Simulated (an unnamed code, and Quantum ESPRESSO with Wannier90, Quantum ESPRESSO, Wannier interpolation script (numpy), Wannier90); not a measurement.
**CaPd in the unnamed code and in Quantum ESPRESSO with Wannier90**

Aim: run one cell of CaPd through two programs and see how far the Hall conductivities agree.

Calculated with the unnamed code, and Quantum ESPRESSO with Wannier90; PBEsol, plane waves, spinors with spin–orbit coupling; Wannier interpolation.

This is a report of a sequence of runs, with most program output left out.

In doubt: a PseudoDojo file used here is known to give poor structures and forces (steps 5, 6, 7, 8, 9), which bears on pressures, cells, forces and phonons.

### 1. Set-up

It takes space group Pm-3m (No. 221, cubic). Conventional cell: a = 3.506 Å, b = 3.506 Å, c = 3.506 Å, α = 90.00°, β = 90.00°, γ = 90.00°. Ca has 8 Pd at 3.04 Å nearest. Nearest to Pd lie 8 Ca at 3.04 Å. Farther neighbours are not listed.

The cell is taken from the Materials Project. The cell comes from a database of computed structures and need not be a phase that has been made.

### 2. SCF on spinors, the unnamed code

Without spin–orbit coupling the spin Hall conductivity of a non-magnetic crystal vanishes, so the run uses two-component states. It also sets the energy scale for the windows of the Wannier step. A path through the zone is solved too, as a test for the model.

Input file input.yaml:

```yaml
crystal:
  lattice:
    - [3.50568548, 0.0, 0.0]
    - [0.0, 3.50568548, 0.0]
    - [0.0, 0.0, 3.50568548]
  atoms:
    - { symbol: Ca, position: [0.0, 0.0, 0.0] }
    - { symbol: Pd, position: [0.5, 0.5, 0.5] }
kpoints:
  mp_grid: { grid: [6, 6, 6] }
  band_path:
    path:
      - [0.0, 0.0, 0.0]
      - [0.0, 0.5, 0.0]
      - [0.5, 0.5, 0.0]
      - [0.0, 0.0, 0.0]
      - [0.5, 0.5, 0.5]
      - [0.0, 0.5, 0.0]
    npoints: 15
scf:
  occupations: { method: cold, width: 0.001 }
  n_extra_bands: 26
  max_iter: 120
hamiltonian:
  xc: pbesol
magnetization:
  noncollinear: true
  spin_orbit: true
output:
  write_bands: true
  eigenvalues: true
checkpoint:
  write: ck
```

The run is started by

```
$ dft run input.yaml --threads 2 --pin off --max-ram 6144MiB --backend cpu --events-out ev --progress --plain --runs-dir out
```

The job ended after 16 s (2 threads of Arm Neoverse V2, shared host; peak memory 0.5 GiB).

This step gave:

| Item | Value |
| --- | --- |
| Fermi energy | 11.40 eV |

The run, held to time reversal, converged; its Fermi energy lies at 11.40 eV on this program's zero.

### 3. The Wannier set

The dense sums are done on a tight-binding model made from this coarse mesh. The frozen window covers the Fermi energy, where the model has to be best; the outer window reaches high to give the trial orbitals states to project on.

Trial orbitals: Ca 4s, Ca 4p, Ca 3d, Pd 5s, Pd 5p and Pd 4d (36 spinor functions). The windows are counted from the Fermi energy of the run before: outer to 32.1 eV above it, frozen to 3.0 eV.

input.yaml, the sections that differ from step 2:

```yaml
kpoints:
  mp_grid: { grid: [6, 6, 6] }
checkpoint:
  read: ck
output:
  wannier:
    kmesh: [4, 4, 4]
    projections:
      - { species: Ca, l: s, shell: 4 }
      - { species: Ca, l: p, shell: 4 }
      - { species: Ca, l: d, shell: 3 }
      - { species: Pd, l: s, shell: 5 }
      - { species: Pd, l: p, shell: 5 }
      - { species: Pd, l: d, shell: 4 }
    seedname: w
    disentanglement: { window: [6.24, 43.54], frozen_window: [6.24, 14.4] }
# crystal, scf, hamiltonian, magnetization: as in step 2
```

Elapsed: 13 s, on 2 threads; peak memory 0.55 GiB.

The run warns that some states missed the solver's threshold; the test on the path below shows whether that reached the model.

The run wrote the overlaps, projections and energies for the next step.

### 4. Sums over the zone

Now the model is summed over the zone. Several meshes show the convergence; the finer ones use the symmetry of the state to skip equivalent points.

A script picks the subspace from the projections, lowers the spread by a short descent, and takes spin and orbital operators from the orthonormalised projections. Pairs of states closer than 0.02 eV are damped in the spin and orbital sums (the key broadening serves the optics alone). Meshes are rounded to multiples of the Wannier mesh, and the results are averaged over the point group, which imposes its zeros and equalities. The tops of the windows are set anew from the energies on the Wannier mesh. The key l_leaves_out drops the listed p shells from the orbital operator. 

Input file berry.in:

```
seed = w
model = projections
fermi_energy = 11.40337
temperature = 100
threads = 2
electrons = 12
meshes = 24 24 24  48 48 48  72 72 72
reduce_mesh = true
outer_window = 6.24 43.13
frozen_window = 6.24 14.40
subspace_iterations = 15
spread_steps = 150
start = atomic
l_leaves_out = 2 5  # p shells of the metals
broadening = 0.1
bands_file = bands.tsv
path = 0 0 0  0 0.5 0  0.5 0.5 0  0 0 0  0.5 0.5 0.5  0 0.5 0
check_window = 1.5
```

The run is started by

```
$ python berry.py berry.in
```

Elapsed: 53 s, on 2 threads; peak memory 0.34 GiB.

Counting electrons on the dense mesh moves the Fermi energy by +203 meV from the typed one; the mesh and smearing of the self-consistent run and the miss of the model all enter. All sums of the script use the moved value.

The model follows the run's bands within 1.5 eV of the Fermi energy to 26 meV r.m.s. and 120 meV at worst, inside the 50 and 400 meV that were set as limits.

On the meshes from coarse to fine the spin Hall component z:xy at 100 K reads 154, 154 and 151 (hbar/e) S/cm. The last step changes it by about 2 %, so at the Fermi energy the sum has settled for this model.

T = 100 K, mesh [72, 72, 72]. The spin Hall conductivity, z:xy = x:yz = y:zx by shift of the Fermi energy, zero at the neutral filling:

shift of the Fermi energy (eV), spin Hall conductivity, z:xy = x:yz = y:zx ((hbar/e) S/cm) and a bar from the least value:
```
    -1.50        201 #######
    -1.35        168 ######
    -1.20        145 ######
    -1.05        131 #####
    -0.95        127 #####
    -0.80        131 #####
    -0.65        156 ######
    -0.50        252 #########
    -0.35       1034 ##############################
    -0.20        262 #########
    -0.05        164 ######
     0.00        151 ######
     0.05        144 ######
     0.20        142 ######
     0.35        191 #######
     0.50        176 #######
     0.65         91 ####
     0.80         74 ####
     0.95         67 ####
     1.05         62 ####
     1.20         51 ###
     1.35         20 ##
     1.50        -68
```

### 5. The state with spin–orbit coupling, Quantum ESPRESSO

The second program starts from the same cell.

Input file scf.in:

```
&control
  calculation = 'scf', prefix = 'w', outdir = './tmp', pseudo_dir = './pseudo'
/
&system
  ibrav = 0, nat = 2, ntyp = 2
  ecutwfc = 70
  occupations = 'smearing', smearing = 'fd', degauss = 0.003675
  nbnd = 55
  noncolin = .true., lspinorb = .true.
/
&electrons
  conv_thr = 1e-09, mixing_beta = 0.4, mixing_mode = 'TF', electron_maxstep = 100
/
CELL_PARAMETERS angstrom
 3.50568548 0.00000000 0.00000000
 0.00000000 3.50568548 0.00000000
 0.00000000 0.00000000 3.50568548
ATOMIC_SPECIES
 Ca 1.0 Ca.upf
 Pd 1.0 Pd.upf
ATOMIC_POSITIONS crystal
 Ca 0.00000000 0.00000000 0.00000000
 Pd 0.50000000 0.50000000 0.50000000
K_POINTS automatic
 4 4 4 0 0 0
```

The run is started by

```
$ OMP_NUM_THREADS=1 mpirun -n 2 pw.x -nk 2 -in scf.in > scf.out
```

Read from the output:

```
Fermi energy : 11.55 eV
```

The run, held to time reversal, converged; its Fermi energy lies at 11.55 eV on this program's zero.

### 6. Non-self-consistent run

This interface needs every point of a uniform mesh, without symmetry, and many empty states for the outer window.

Input file nscf.in:

```
&control
  calculation = 'nscf', prefix = 'w', outdir = './tmp', pseudo_dir = './pseudo', verbosity = 'low'
/
&system
  ibrav = 0, nat = 2, ntyp = 2
  ecutwfc = 70
  occupations = 'smearing', smearing = 'fd', degauss = 0.003675
  nbnd = 90
  noncolin = .true., lspinorb = .true.
  nosym = .true., noinv = .true.
/
&electrons
  conv_thr = 1e-09, mixing_beta = 0.4, mixing_mode = 'TF', electron_maxstep = 100, diago_full_acc = .true.
/
CELL_PARAMETERS angstrom
 3.50568548 0.00000000 0.00000000
 0.00000000 3.50568548 0.00000000
 0.00000000 0.00000000 3.50568548
ATOMIC_SPECIES
 Ca 1.0 Ca.upf
 Pd 1.0 Pd.upf
ATOMIC_POSITIONS crystal
 Ca 0.00000000 0.00000000 0.00000000
 Pd 0.50000000 0.50000000 0.50000000
K_POINTS crystal
64
 0.0000000000 0.0000000000 0.0000000000 0.01562500
 0.0000000000 0.0000000000 0.2500000000 0.01562500
 0.0000000000 0.0000000000 0.5000000000 0.01562500
 ... (the rest of the uniform mesh)
```

The run is started by

```
$ OMP_NUM_THREADS=1 mpirun -n 2 pw.x -nk 2 -in nscf.in > nscf.out
```

### 7. Overlaps, projections and spin matrices

Overlaps between neighbouring points give spreads and the position operator; the spin matrices serve the spin current.

Input file pw2wan.in:

```
&inputpp
  outdir = './tmp', prefix = 'w', seedname = 'w'
  write_mmn = .true., write_amn = .true., write_spn = .true., spn_formatted = .true.
/
```

The run is started by

```
$ OMP_NUM_THREADS=1 mpirun -n 2 pw2wannier90.x -in pw2wan.in > pw2wannier90.out
```

### 8. Wannier90

The subspace is chosen for smoothness across the zone with the frozen states kept; with no localisation steps the functions are the projections of the trial orbitals on that subspace.

Input file w.win:

```
num_wann = 36
num_bands = 74
exclude_bands = 1-16
dis_win_max = 45.61
dis_froz_max = 14.55
dis_num_iter = 100
dis_conv_tol = 1e-7
dis_mix_ratio = 0.8
num_iter = 0
conv_tol = 1e-6
conv_window = 4
num_print_cycles = 50
guiding_centres = true
spinors = true
spn_formatted = true
write_u_matrices = true
begin projections
f=0.000000,0.000000,0.000000:s;p;d
f=0.500000,0.500000,0.500000:s;p;d
end projections
begin unit_cell_cart
ang
 3.50568548 0.00000000 0.00000000
 0.00000000 3.50568548 0.00000000
 0.00000000 0.00000000 3.50568548
end unit_cell_cart
begin atoms_frac
Ca 0.00000000 0.00000000 0.00000000
Pd 0.50000000 0.50000000 0.50000000
end atoms_frac
mp_grid = 4 4 4
begin kpoints
 0.0000000000 0.0000000000 0.0000000000
 0.0000000000 0.0000000000 0.2500000000
 0.0000000000 0.0000000000 0.5000000000
 ... (the rest of the uniform mesh)
end kpoints
```

The run is started by

```
$ OMP_NUM_THREADS=1 mpirun -n 2 wannier90.x w > wannier90.out
```

Read from the output:

```yaml
gauge_invariant_spread: 32.78 Å²
diagonal_spread: 6.52e-5 Å²
off_diagonal_spread: 23.04 Å²
total_spread: 55.82 Å²
```

Interpolated by postw90 (geninterp) along a path through the zone, the model misses the run's bands near the Fermi energy by 30 meV r.m.s. (156 meV at most).

### 9. Sums over the zone

The same sums are made on Wannier90's model.

A script takes Wannier90's subspace and gauge as they are, with no iterations of its own, and reads the exact spin matrices. Pairs of states closer than 0.02 eV are damped in the spin and orbital sums (the key broadening serves the optics alone). Meshes are rounded to multiples of the Wannier mesh, and the results are averaged over the point group, which imposes its zeros and equalities. 

Input file berry.in:

```
seed = w
model = wannier90
reduce_mesh = true
fermi_energy = 11.55288
temperature = 100
threads = 2
electrons = 12
meshes = 24 24 24  48 48 48  72 72 72
outer_window = 6.26 45.61
frozen_window = 6.26 14.55
broadening = 0.1
```

The run is started by

```
$ python berry.py berry.in
```

It took 47 s on 2 threads; peak memory 0.35 GiB.

Counting electrons on the dense mesh moves the Fermi energy by +149 meV from the typed one; the mesh and smearing of the self-consistent run and the miss of the model all enter. All sums of the script use the moved value.

The model follows the run's bands within 1.5 eV of the Fermi energy to 30 meV r.m.s. and 156 meV at worst, inside the 50 and 400 meV that were set as limits.

On the meshes from coarse to fine the spin Hall component z:xy at 100 K reads 155, 153 and 152 (hbar/e) S/cm. The last step changes it by about 1 %, so at the Fermi energy the sum has settled for this model.

### 10. Side by side

Potentials: PAW in the unnamed code, norm-conserving in Quantum ESPRESSO. Cutoffs 420 and 952.4 eV, self-consistent meshes 6×6×6 and 4×4×4, smearing 0.001 and 0.05 eV.

```csv
quantity,unnamed code,Quantum ESPRESSO
spin Hall conductivity ((hbar/e) S/cm),151,152
"miss along the path near the Fermi energy, r.m.s. (eV)",0.02649,0.0301
```

The runs together, line z:xy. The spin Hall conductivity, z:xy by shift of the Fermi energy, zero at the neutral filling; values in (hbar/e) S/cm:

```csv
shift of the Fermi energy (eV),unnamed code,Quantum ESPRESSO
-1.50,201,203
-1.35,168,169
-1.20,145,149
-1.05,131,134
-0.95,127,130
-0.80,131,132
-0.65,156,155
-0.50,252,247
-0.35,1034,1049
-0.20,262,266
-0.05,164,163
0.00,151,152
0.05,144,145
0.20,142,149
0.35,191,196
0.50,176,152
0.65,90.7,82
0.80,73.6,62.1
0.95,66.7,52
1.05,61.5,45.3
1.20,50.8,26.3
1.35,20.3,-54.6
1.50,-68.3,-125
```

### 11. Size in conductance quanta

The volume an atom is 21.54 Å³, and its cube root, d = 2.78 Å, serves as a length scale. One conductance quantum over that length gives (e²/h)/d = 3.874×10⁻⁵ S / 2.78×10⁻⁸ cm = 1394 S/cm. The computed 152 (ħ/e) × S/cm is 0.11 of that. For a sample with a resistivity of 50 μΩ cm (σ = 2×10⁴ S/cm, a value assumed for the example) the spin Hall angle, θ = (2e/ħ) σ_s/σ, would be 2 × 152/20000 = 1.5 %; authors who leave out the factor 2 quote half of that.

### 12. Results

- spin Hall conductivity, the unnamed code: 151 (hbar/e) S/cm
- spin Hall conductivity, Quantum ESPRESSO: 152 (hbar/e) S/cm

In words: The spin Hall conductivities, 151 and 152, differ by 0.66 % of the larger. Over the scan the two curves (z:xy) lie furthest apart at a shift of 1.40 eV (-2.3 against -109), which is 10 % of the larger curve's peak. Both models are summed by one script on like meshes, so this tests the states and the Wannier functions, not the sum. The spin operators differ too: projected for the unnamed code, exact for Quantum ESPRESSO. postw90, at 0 K, on coarse meshes and at the typed Fermi energy (-149 meV from the one used above), gives a spin Hall component z:xy of 485 on 12×12×12; sums at 0 K on such meshes scatter, so these are rough checks. Only the intrinsic part is computed; wherever there are carriers, scattering adds side-jump and skew parts of either sign. The cell comes from a database of computed structures and need not be a phase that has been made.

[Logs and program files are shortened in this print: banners, set-up blocks, solver, clock and traceback lines can be left out without a mark of their own.]

[Logs are printed without paths, hosts, clocks, repeated set-up lines and the standing remarks that a program may print on its own settings, such as how far it seeks lower states.]

[Hosts, paths, dates, database ids (printed as entryN), source tags and the programs' standing remarks are cut or masked in the printed files.]

[Where a cell is said to come from a database of computed structures, the database is the Materials Project.]

[Lattice constants of own cells that a recipe calls measured were typed without a cited source.]

[This study's Quantum ESPRESSO runs used version 7.5.]
